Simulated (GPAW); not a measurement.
MoSe2 (P6_3/mmc), treated twice.

The database entry behind the starting cell has ideal inner coordinates that were not refined, so it need not match the best structure at ambient conditions.

The structure is hexagonal, space group P6_3/mmc (No. 194). Conventional cell: a = 3.288 Å, b = 3.288 Å, c = 12.900 Å, α = 90.00°, β = 90.00°, γ = 120.00°. Nearest to Mo lie 6 Se at 2.49 Å. Nearest to Se lie 3 Mo at 2.49 Å. Farther neighbours and most contacts between anions are not listed.

```cif
data_structure
_symmetry_space_group_name_H-M 'P 1'
_symmetry_Int_Tables_number 1
_cell_length_a 3.2880
_cell_length_b 3.2880
_cell_length_c 12.9000
_cell_angle_alpha 90.000
_cell_angle_beta 90.000
_cell_angle_gamma 120.000
_cell_volume 120.78
loop_
_atom_site_label
_atom_site_type_symbol
_atom_site_fract_x
_atom_site_fract_y
_atom_site_fract_z
_atom_site_occupancy
Mo1 Mo 0.33333 0.66667 0.25000 1
Mo2 Mo 0.66667 0.33333 0.75000 1
Se3 Se 0.33333 0.66667 0.62500 1
Se4 Se 0.66667 0.33333 0.12500 1
Se5 Se 0.33333 0.66667 0.87500 1
Se6 Se 0.66667 0.33333 0.37500 1
```

The cell and positions come from the Crystallography Open Database and are kept as given unless a step says otherwise.

The first (GPAW, G0W0 on PBE, PAW, 3×3×1 mesh, 143 bands, screening to 65 eV, Godby-Needs plasmon pole) moved the gap on the mesh from 0.87 eV to 1.46 eV.

Q: What gap does the second give (GPAW, G0W0 on PBE, PAW, 3×3×1 mesh, 143 bands, screening to 65 eV, full frequency, Hilbert transform)?

1.40 eV, that is −0.05 eV from the first. These two treatments agree here; that need not hold for other pole counts or grids.

These stock PAW sets were not made for GW; the filled d or f shell of Se lies in the frozen core, which bears on start and correction.

In the G0W0 run levels were corrected at 2 k points alone, so a gap called «on the mesh» is the least over those, and an edge elsewhere would be missed.

Wall times in the study that this comes from, which may hold more runs than are used here (GPAW, PBE, MoSe2, 6 atoms, k-mesh 3×3×1, cutoff 450 eV), all on 4 MPI ranks of Arm Neoverse N1, shared host:

| run | bands | screening cutoff | frequencies | wall time |
| --- | --- | --- | --- | --- |
| states at fixed density | 153 | – | – | 28 s |
| G0W0 | 143 | 65 eV | plasmon pole | 21 s |
| G0W0 | 143 | 65 eV | full frequency | 62 s |

Each time is that of one step. Some steps read the files of earlier runs, which need not all be listed here.

[Paths, hosts, dates, memory and timing lines, banners, echoed tables and standing remarks are left out of the program output.]

[Logs are printed without paths, hosts, clocks, repeated set-up lines and the standing remarks that a program may print on its own settings, such as how far it seeks lower states.]

[Runs of the session that timed out or met a known fault of the program may be left out.]

[Hosts, paths, dates, database ids (printed as entryN), source tags and the programs' standing remarks are cut or masked in the printed files.]
